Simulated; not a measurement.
Consider EuAgSeF, space group P4/nmm.

```cif
data_structure
_symmetry_space_group_name_H-M 'P 1'
_symmetry_Int_Tables_number 1
_cell_length_a 4.1543
_cell_length_b 4.1543
_cell_length_c 9.2183
_cell_angle_alpha 90.000
_cell_angle_beta 90.000
_cell_angle_gamma 90.000
_cell_volume 159.09
loop_
_atom_site_label
_atom_site_type_symbol
_atom_site_fract_x
_atom_site_fract_y
_atom_site_fract_z
_atom_site_occupancy
Eu1 Eu 0.50000 0.00000 0.34758 1
Eu2 Eu 0.00000 0.50000 0.65242 1
Ag3 Ag 0.00000 0.00000 0.00000 1
Ag4 Ag 0.50000 0.50000 0.00000 1
Se5 Se 0.00000 0.50000 0.19680 1
Se6 Se 0.50000 0.00000 0.80320 1
F7 F 0.00000 0.00000 0.50000 1
F8 F 0.50000 0.50000 0.50000 1
```

Method: PBEsol with U = 6 eV on Eu f; plane-wave spin-polarised DFT, collinear, default PAW files, self-consistent single point. Settings: cutoff 420 eV, 6×6×4 k-mesh, Fermi-Dirac occupations, smearing width 0.02 eV, search for lower states off, initial order antiferro +-, supercell matrix ([1, 0, 0], [0, 1, 0], [0, 0, 1]), start orbitals atoms, PAW set soft 2, starting moments 7 -7 0 0 0 0 0 0 μB. Functional: PBEsol with U = 6 eV on Eu f. The cell is a database entry; whether it is the phase that this substance takes at low temperature was not checked, so the results belong to this structure alone. The program's own search for lower states was off in the run that this rests on. The 4f shell is half filled, so it carries no orbital moment to first order.

**Question.** Predict the site moment.

By Hund's rule a half-filled 4f shell holds seven parallel spins, so Eu carries about 7 μB. Opposed moments of equal size cancel, so the cell has no net moment. Symmetry leaves 4 kinds of site among the 8 atoms, and equivalent atoms carry values of equal size. Of the site moment by atom, the largest in size is -6.76 μB, on Eu2.

Site moment by atom:

```
atom  site moment (μB)
 Eu1              6.76
 Eu2             -6.76
 Ag3              0.00
 Ag4              0.00
 Se5             -0.02
 Se6              0.02
  F7              0.00
  F8              0.00
```

Cost of the run (SCF, PBEsol+U, spin-polarised, EuAgSeF, 8 atoms, k-mesh 6×6×4, cutoff 420 eV): 65 s of wall time on 4 threads of Arm Neoverse V1, shared host.

[Logs and program files are shortened in this print: banners, set-up blocks, solver, clock and traceback lines can be left out without a mark of their own.]

[Logs are printed without paths, hosts, clocks, repeated set-up lines and the standing remarks that a program may print on its own settings, such as how far it seeks lower states.]

[Hosts, paths, dates, database ids (printed as entryN), source tags and the programs' standing remarks are cut or masked in the printed files.]

[Where a cell is said to come from a database of computed structures, the database is the Materials Project.]
